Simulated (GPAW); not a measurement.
# A GW run on MgO (Fm-3m) in GPAW, with inputs changed

What do changed inputs do to GW on MgO (Fm-3m)?

Main program and level: GPAW 26.7.0; PBE and many-body steps on it, plane waves.

### 1. Set-up

It takes space group Fm-3m (No. 225, cubic). The conventional cell has a = 4.194 Å, b = 4.194 Å, c = 4.194 Å, α = 90.00°, β = 90.00°, γ = 90.00°. Nearest to Mg lie 6 O at 2.10 Å. Nearest to O lie 6 Mg at 2.10 Å. Farther neighbours and most contacts between anions are not listed.

Coordinates:

```cif
data_structure
_symmetry_space_group_name_H-M 'P 1'
_symmetry_Int_Tables_number 1
_cell_length_a 2.9656
_cell_length_b 2.9656
_cell_length_c 2.9656
_cell_angle_alpha 60.000
_cell_angle_beta 60.000
_cell_angle_gamma 60.000
_cell_volume 18.44
loop_
_atom_site_label
_atom_site_type_symbol
_atom_site_fract_x
_atom_site_fract_y
_atom_site_fract_z
_atom_site_occupancy
Mg1 Mg 0.00000 0.00000 0.00000 1
O2 O 0.50000 0.50000 0.50000 1
```

The cell and positions are those that the Materials Project relaxed with its own functionals (PBE, PBE+U or r2SCAN), kept fixed.

### 2. Base

This step: GPAW 26.7.0; G0W0 on PBE, plane waves, PAW.

Now the one-shot GW correction: screening in the RPA, then the self-energy of the levels asked for.

The input, run.py:

```python
import json
import numpy as np
from gpaw.mpi import world
from gpaw.response.g0w0 import G0W0

gw = G0W0('full.gpw',
    filename='gw',
    kpts=[0],
    bands=(6, 10),
    ecut=125,
    nbands=58,
    integrate_gamma='WS',
    ppa=True)
gw.calculate()
res = {mode: {k: v for k, v in r.items() if k != 'sigma_eskwn'}
       for mode, r in gw.all_results.items()}

if world.rank == 0:
    with open('result.json', 'w') as f:
        json.dump(res, f, default=lambda x: x.tolist())
```

The run is started by

```bash
> mpirun -n 4 gpaw python run.py
```

Numbers of over 12 decimals in the logs are rounded to 6 here.

Output:

```text
Using integrator: PointIntegrator
FrequencyGridDescriptor(from 0.000+0.000j to 0.000+27.211j eV, 2 points)
Nonperiodic BCs:  [False False False]
Using integrator: PointIntegrator
FrequencyGridDescriptor(from 0.000+0.000j to 0.000+27.211j eV, 2 points)
Nonperiodic BCs:  [False False False]
  ___  _ _ _
 |   || | | |
 | | || | | |
 |__ ||_____|
 |___|

BZ k-points: Symmetries present (total): 48

  [... matrices ...]
216 k-points: 6 x 6 x 6 Monkhorst-Pack grid + [1/12,1/12,1/12]
16 k-points in the irreducible part of the Brillouin zone
       k-points in crystal coordinates                weights
   0:     0.00000000    0.00000000    0.00000000          1/216
   1:     0.16666667    0.16666667    0.00000000          6/216
   2:     0.16666667    0.16666667    0.16666667          8/216
   3:     0.33333333    0.16666667    0.16666667         12/216
   4:     0.33333333    0.33333333   -0.33333333         12/216
   5:     0.33333333    0.33333333    0.00000000          6/216
   6:     0.33333333    0.33333333    0.16666667         24/216
   7:     0.33333333    0.33333333    0.33333333          8/216
   8:     0.50000000    0.33333333   -0.33333333         24/216
   9:     0.50000000    0.33333333   -0.16666667         12/216
          ...
  15:     0.50000000    0.50000000    0.50000000          4/216

Distributing spins, k-points and bands (1 x 1 x 4) over 4 processes
Number of blocks: 1

Quasi particle states:
k-points (IBZ indices): [0]
Band range: (6, 10)
  [... matrices ...]
Computational parameters:
Plane wave cut-off: 125 eV
Number of bands: 58
Coulomb cutoff: None
Broadening: 0.1 eV

fxc modes: GW
Kernel: RPA
Using Godby-Needs plasmon-pole approximation:
  Fitting energy: i*E0, E0 = 1.000 Hartree
Summing all q:

Calculating screened Coulomb potential
No Coulomb truncation
FrequencyGridDescriptor(from 0.000+0.000j to 0.000+27.211j eV, 2 points)
Removing empty qpoint cache files...

Calculating chi0 body with:
    Ground state adapter containing:
    Number of spins: 1
    Number of kpoints: 216
    Number of irreducible kpoints: 16
    Number of completely occupied states: 8
    Number of partially occupied states: 8
    Occupied states memory: 0.7119140625 M / cpu

    Linear response parametrization:
    q_c: [1.3877787807814457e-17, 1.3877787807814457e-17, 1.3877787807814457e-17]
    Number of frequency points: 2
    Planewave cutoff: 125.0
    Number of bands: 58
    Number of planewaves: 59
    Broadening (eta): 1e-06
    comm.size: 4
    kncomm.size: 4
    blockcomm.size: 1

    Memory estimate of potentially large arrays:
        chi0_wGG: 0.106232 M / cpu
Integrating chi0 body.

Symmetries of q_c:
    Direct symmetries (Uq -> q): 48
    Indirect symmetries (TUq -> q): 0
In total 48 allowed symmetries.

  [... matrices ...]
16 groups of equivalent kpoints. 92.592593% reduction.

Integral kind: response function
Integrating chi0 head and wings.

Symmetries of q_c:
    Direct symmetries (Uq -> q): 48
    Indirect symmetries (TUq -> q): 0
In total 48 allowed symmetries.

  [... matrices ...]
16 groups of equivalent kpoints. 92.592593% reduction.

Integral kind: response function wings

Calculating chi0 body with:
    Ground state adapter containing:
    Number of spins: 1
    Number of kpoints: 216
    Number of irreducible kpoints: 16
    Number of completely occupied states: 8
    Number of partially occupied states: 8
[... the further q-points ...]

Results:
f:      Occupation numbers
eps:     KS-eigenvalues [eV]
vxc:     KS vxc [eV]
exx:     Exact exchange [eV]
sigma:   Self-energies [eV]
dsigma:  Self-energy derivatives
Z:       Renormalization factors
qp:      QP-energies [eV]

k-point 0 (0): (0.000, 0.000, 0.000)                GW
band       f     eps     vxc     exx   sigma  dsigma       Z      qp
                                                                   GW
   6   1.000   5.013 -20.987 -26.452   3.999  -0.244   0.804   3.835
   7   1.000   5.013 -20.987 -26.452   4.000  -0.244   0.804   3.835
   8   0.000   9.899 -14.832 -10.105  -3.360  -0.170   0.855  11.067
   9   0.000  20.915  -9.613  -3.706  -4.477  -0.156   0.865  22.152
```

Elapsed: 18 s, on 4 MPI ranks of Intel Xeon 6975P-C (Granite Rapids), shared host; peak memory 1.1 GiB.

Numbers from this step:

| Quantity | Value |
| --- | --- |
| G0W0 gap on the points computed | 7.232 eV |
| least direct G0W0 gap on the computed points | 7.232 eV |
| Z at the valence top | 0.8038 |
| Z at the conduction bottom | 0.8546 |
| starting gap on the mesh | 4.886 eV |
| k of the valence top | 0, 0, 0 |
| k of the conduction bottom | 0, 0, 0 |

The gap on the mesh goes from 4.89 eV to 7.23 eV, a correction of +2.35 eV.

### 3. Low response cutoff

Changes to run.py since step 2:

```diff
@@ -9,3 +9,3 @@
     bands=(6, 10),
-    ecut=125,
+    ecut=20,
     nbands=58,
```

The run is started by

```bash
> mpirun -n 4 gpaw python run.py
```

Output:

```text
Using integrator: PointIntegrator
FrequencyGridDescriptor(from 0.000+0.000j to 0.000+27.211j eV, 2 points)
Nonperiodic BCs:  [False False False]
Using integrator: PointIntegrator
FrequencyGridDescriptor(from 0.000+0.000j to 0.000+27.211j eV, 2 points)
Nonperiodic BCs:  [False False False]
  ___  _ _ _
 |   || | | |
 | | || | | |
 |__ ||_____|
 |___|

BZ k-points: Symmetries present (total): 48

  [... matrices ...]
216 k-points: 6 x 6 x 6 Monkhorst-Pack grid + [1/12,1/12,1/12]
16 k-points in the irreducible part of the Brillouin zone
       k-points in crystal coordinates                weights
   0:     0.00000000    0.00000000    0.00000000          1/216
   1:     0.16666667    0.16666667    0.00000000          6/216
   2:     0.16666667    0.16666667    0.16666667          8/216
[...]
9:     0.50000000    0.33333333   -0.16666667         12/216
          ...
  15:     0.50000000    0.50000000    0.50000000          4/216

Distributing spins, k-points and bands (1 x 1 x 4) over 4 processes
Number of blocks: 1

Quasi particle states:
k-points (IBZ indices): [0]
Band range: (6, 10)
  [... matrices ...]
Computational parameters:
Plane wave cut-off: 20 eV
Number of bands: 58
Coulomb cutoff: None
Broadening: 0.1 eV

fxc modes: GW
Kernel: RPA
Using Godby-Needs plasmon-pole approximation:
  Fitting energy: i*E0, E0 = 1.000 Hartree
Summing all q:

Calculating screened Coulomb potential
No Coulomb truncation
FrequencyGridDescriptor(from 0.000+0.000j to 0.000+27.211j eV, 2 points)
Removing empty qpoint cache files...

Calculating chi0 body with:
    Ground state adapter containing:
    Number of spins: 1
    Number of kpoints: 216
    Number of irreducible kpoints: 16
    Number of completely occupied states: 8
    Number of partially occupied states: 8
    Occupied states memory: 0.7119140625 M / cpu

    Linear response parametrization:
    q_c: [1.3877787807814457e-17, 1.3877787807814457e-17, 1.3877787807814457e-17]
    Number of frequency points: 2
    Planewave cutoff: 20.0
    Number of bands: 58
    Number of planewaves: 1
    Broadening (eta): 1e-06
    comm.size: 4
    kncomm.size: 4
    blockcomm.size: 1

    Memory estimate of potentially large arrays:
        chi0_wGG: 3.0517578125e-05 M / cpu
Integrating chi0 body.

Symmetries of q_c:
    Direct symmetries (Uq -> q): 48
    Indirect symmetries (TUq -> q): 0
In total 48 allowed symmetries.

  [... matrices ...]
16 groups of equivalent kpoints. 92.592593% reduction.

Integral kind: response function
Integrating chi0 head and wings.

Symmetries of q_c:
    Direct symmetries (Uq -> q): 48
    Indirect symmetries (TUq -> q): 0
In total 48 allowed symmetries.

  [... matrices ...]
16 groups of equivalent kpoints. 92.592593% reduction.

Integral kind: response function wings

Calculating chi0 body with:
    Ground state adapter containing:
    Number of spins: 1
    Number of kpoints: 216
    Number of irreducible kpoints: 16
    Number of completely occupied states: 8
    Number of partially occupied states: 8
[... the further q-points ...]

Results:
f:      Occupation numbers
eps:     KS-eigenvalues [eV]
vxc:     KS vxc [eV]
exx:     Exact exchange [eV]
sigma:   Self-energies [eV]
dsigma:  Self-energy derivatives
Z:       Renormalization factors
qp:      QP-energies [eV]

k-point 0 (0): (0.000, 0.000, 0.000)                GW
band       f     eps     vxc     exx   sigma  dsigma       Z      qp
                                                                   GW
   6   1.000   5.013 -20.987 -26.452   3.583  -0.182   0.846   3.420
   7   1.000   5.013 -20.987 -26.452   3.583  -0.182   0.846   3.420
   8   0.000   9.899 -14.832 -10.105  -3.486  -0.151   0.868  10.977
   9   0.000  20.915  -9.613  -3.706  -4.282  -0.160   0.862  22.315
```

The job ended after 16 s (4 MPI ranks; peak memory 1.1 GiB).

This step gave:

```yaml
g0w0_gap_on_the_points_computed: 7.557 eV
least_direct_g0w0_gap_on_the_computed_points: 7.557 eV
z_at_the_valence_top: 0.8463
z_at_the_conduction_bottom: 0.8685
starting_gap_on_the_mesh: 4.886 eV
k_of_the_valence_top: 0, 0, 0
k_of_the_conduction_bottom: 0, 0, 0
```

### 4. Fewer bands

Changes to run.py since step 3:

```diff
@@ -9,4 +9,4 @@
     bands=(6, 10),
-    ecut=20,
-    nbands=58,
+    ecut=125,
+    nbands=18,
     integrate_gamma='WS',
```

The run is started by

```bash
> mpirun -n 4 gpaw python run.py
```

Output:

```text
Using integrator: PointIntegrator
FrequencyGridDescriptor(from 0.000+0.000j to 0.000+27.211j eV, 2 points)
Nonperiodic BCs:  [False False False]
Using integrator: PointIntegrator
FrequencyGridDescriptor(from 0.000+0.000j to 0.000+27.211j eV, 2 points)
Nonperiodic BCs:  [False False False]
  ___  _ _ _
 |   || | | |
 | | || | | |
 |__ ||_____|
 |___|

BZ k-points: Symmetries present (total): 48

  [... matrices ...]
216 k-points: 6 x 6 x 6 Monkhorst-Pack grid + [1/12,1/12,1/12]
16 k-points in the irreducible part of the Brillouin zone
       k-points in crystal coordinates                weights
   0:     0.00000000    0.00000000    0.00000000          1/216
   1:     0.16666667    0.16666667    0.00000000          6/216
   2:     0.16666667    0.16666667    0.16666667          8/216
[...]
9:     0.50000000    0.33333333   -0.16666667         12/216
          ...
  15:     0.50000000    0.50000000    0.50000000          4/216

Distributing spins, k-points and bands (1 x 1 x 4) over 4 processes
Number of blocks: 1

Quasi particle states:
k-points (IBZ indices): [0]
Band range: (6, 10)
  [... matrices ...]
Computational parameters:
Plane wave cut-off: 125 eV
Number of bands: 18
Coulomb cutoff: None
Broadening: 0.1 eV

fxc modes: GW
Kernel: RPA
Using Godby-Needs plasmon-pole approximation:
  Fitting energy: i*E0, E0 = 1.000 Hartree
Summing all q:

Calculating screened Coulomb potential
No Coulomb truncation
FrequencyGridDescriptor(from 0.000+0.000j to 0.000+27.211j eV, 2 points)
Removing empty qpoint cache files...

Calculating chi0 body with:
    Ground state adapter containing:
    Number of spins: 1
    Number of kpoints: 216
    Number of irreducible kpoints: 16
    Number of completely occupied states: 8
    Number of partially occupied states: 8
    Occupied states memory: 0.7119140625 M / cpu

    Linear response parametrization:
    q_c: [1.3877787807814457e-17, 1.3877787807814457e-17, 1.3877787807814457e-17]
    Number of frequency points: 2
    Planewave cutoff: 125.0
    Number of bands: 18
    Number of planewaves: 59
    Broadening (eta): 1e-06
    comm.size: 4
    kncomm.size: 4
    blockcomm.size: 1

    Memory estimate of potentially large arrays:
        chi0_wGG: 0.106232 M / cpu
Integrating chi0 body.

Symmetries of q_c:
    Direct symmetries (Uq -> q): 48
    Indirect symmetries (TUq -> q): 0
In total 48 allowed symmetries.

  [... matrices ...]
16 groups of equivalent kpoints. 92.592593% reduction.

Integral kind: response function
Integrating chi0 head and wings.

Symmetries of q_c:
    Direct symmetries (Uq -> q): 48
    Indirect symmetries (TUq -> q): 0
In total 48 allowed symmetries.

  [... matrices ...]
16 groups of equivalent kpoints. 92.592593% reduction.

Integral kind: response function wings

Calculating chi0 body with:
    Ground state adapter containing:
    Number of spins: 1
    Number of kpoints: 216
    Number of irreducible kpoints: 16
    Number of completely occupied states: 8
    Number of partially occupied states: 8
[... the further q-points ...]

Results:
f:      Occupation numbers
eps:     KS-eigenvalues [eV]
vxc:     KS vxc [eV]
exx:     Exact exchange [eV]
sigma:   Self-energies [eV]
dsigma:  Self-energy derivatives
Z:       Renormalization factors
qp:      QP-energies [eV]

k-point 0 (0): (0.000, 0.000, 0.000)                GW
band       f     eps     vxc     exx   sigma  dsigma       Z      qp
                                                                   GW
   6   1.000   5.013 -20.987 -26.452   4.657  -0.243   0.804   4.363
   7   1.000   5.013 -20.987 -26.452   4.657  -0.243   0.804   4.363
   8   0.000   9.899 -14.832 -10.105  -2.719  -0.168   0.856  11.618
   9   0.000  20.915  -9.613  -3.706  -3.476  -0.157   0.865  23.017
```

It took 9.2 s on 4 MPI ranks; peak memory 0.91 GiB.

This step gave:

```
G0W0 gap on the points computed              : 7.255 eV
least direct G0W0 gap on the computed points : 7.255 eV
Z at the valence top                         : 0.8045
Z at the conduction bottom                   : 0.8562
starting gap on the mesh                     : 4.886 eV
k of the valence top                         : 0, 0, 0
k of the conduction bottom                   : 0, 0, 0
```

### 5. Fit frequency of the plasmon pole

Changes to run.py since step 4:

```diff
@@ -10,5 +10,6 @@
     ecut=125,
-    nbands=18,
+    nbands=58,
     integrate_gamma='WS',
-    ppa=True)
+    ppa=True,
+    E0=50.0)
 gw.calculate()
```

The run is started by

```bash
> mpirun -n 4 gpaw python run.py
```

Output:

```text
Using integrator: PointIntegrator
FrequencyGridDescriptor(from 0.000+0.000j to 0.000+50.000j eV, 2 points)
Nonperiodic BCs:  [False False False]
Using integrator: PointIntegrator
FrequencyGridDescriptor(from 0.000+0.000j to 0.000+50.000j eV, 2 points)
Nonperiodic BCs:  [False False False]
  ___  _ _ _
 |   || | | |
 | | || | | |
 |__ ||_____|
 |___|

BZ k-points: Symmetries present (total): 48

  [... matrices ...]
216 k-points: 6 x 6 x 6 Monkhorst-Pack grid + [1/12,1/12,1/12]
16 k-points in the irreducible part of the Brillouin zone
[...]
Results:
f:      Occupation numbers
eps:     KS-eigenvalues [eV]
vxc:     KS vxc [eV]
exx:     Exact exchange [eV]
sigma:   Self-energies [eV]
dsigma:  Self-energy derivatives
Z:       Renormalization factors
qp:      QP-energies [eV]

k-point 0 (0): (0.000, 0.000, 0.000)                GW
band       f     eps     vxc     exx   sigma  dsigma       Z      qp
                                                                   GW
   6   1.000   5.013 -20.987 -26.452   3.947  -0.225   0.816   3.774
   7   1.000   5.013 -20.987 -26.452   3.947  -0.225   0.816   3.774
   8   0.000   9.899 -14.832 -10.105  -3.427  -0.156   0.865  11.024
   9   0.000  20.915  -9.613  -3.706  -4.536  -0.139   0.878  22.118
```

Elapsed: 18 s, on 4 MPI ranks; peak memory 0.91 GiB.

This step gave:

```
G0W0 gap on the points computed              : 7.250 eV
least direct G0W0 gap on the computed points : 7.250 eV
starting gap on the mesh                     : 4.886 eV
k of the valence top                         : 0, 0, 0
k of the conduction bottom                   : 0, 0, 0
```

Against G0W0 in GPAW (6×6×6 mesh, 58 bands, screening to 125 eV, Godby-Needs plasmon pole), the gap moves by +0.018 eV.

(Part 1 of 2 ends here.)

[Paths, hosts, dates, memory and timing lines, banners, echoed tables and standing remarks are left out of the program output.]

[Logs are printed without paths, hosts, clocks, repeated set-up lines and the standing remarks that a program may print on its own settings, such as how far it seeks lower states.]

[Runs of the session that timed out or met a known fault of the program may be left out.]

[Hosts, paths, dates, database ids (printed as entryN), source tags and the programs' standing remarks are cut or masked in the printed files.]
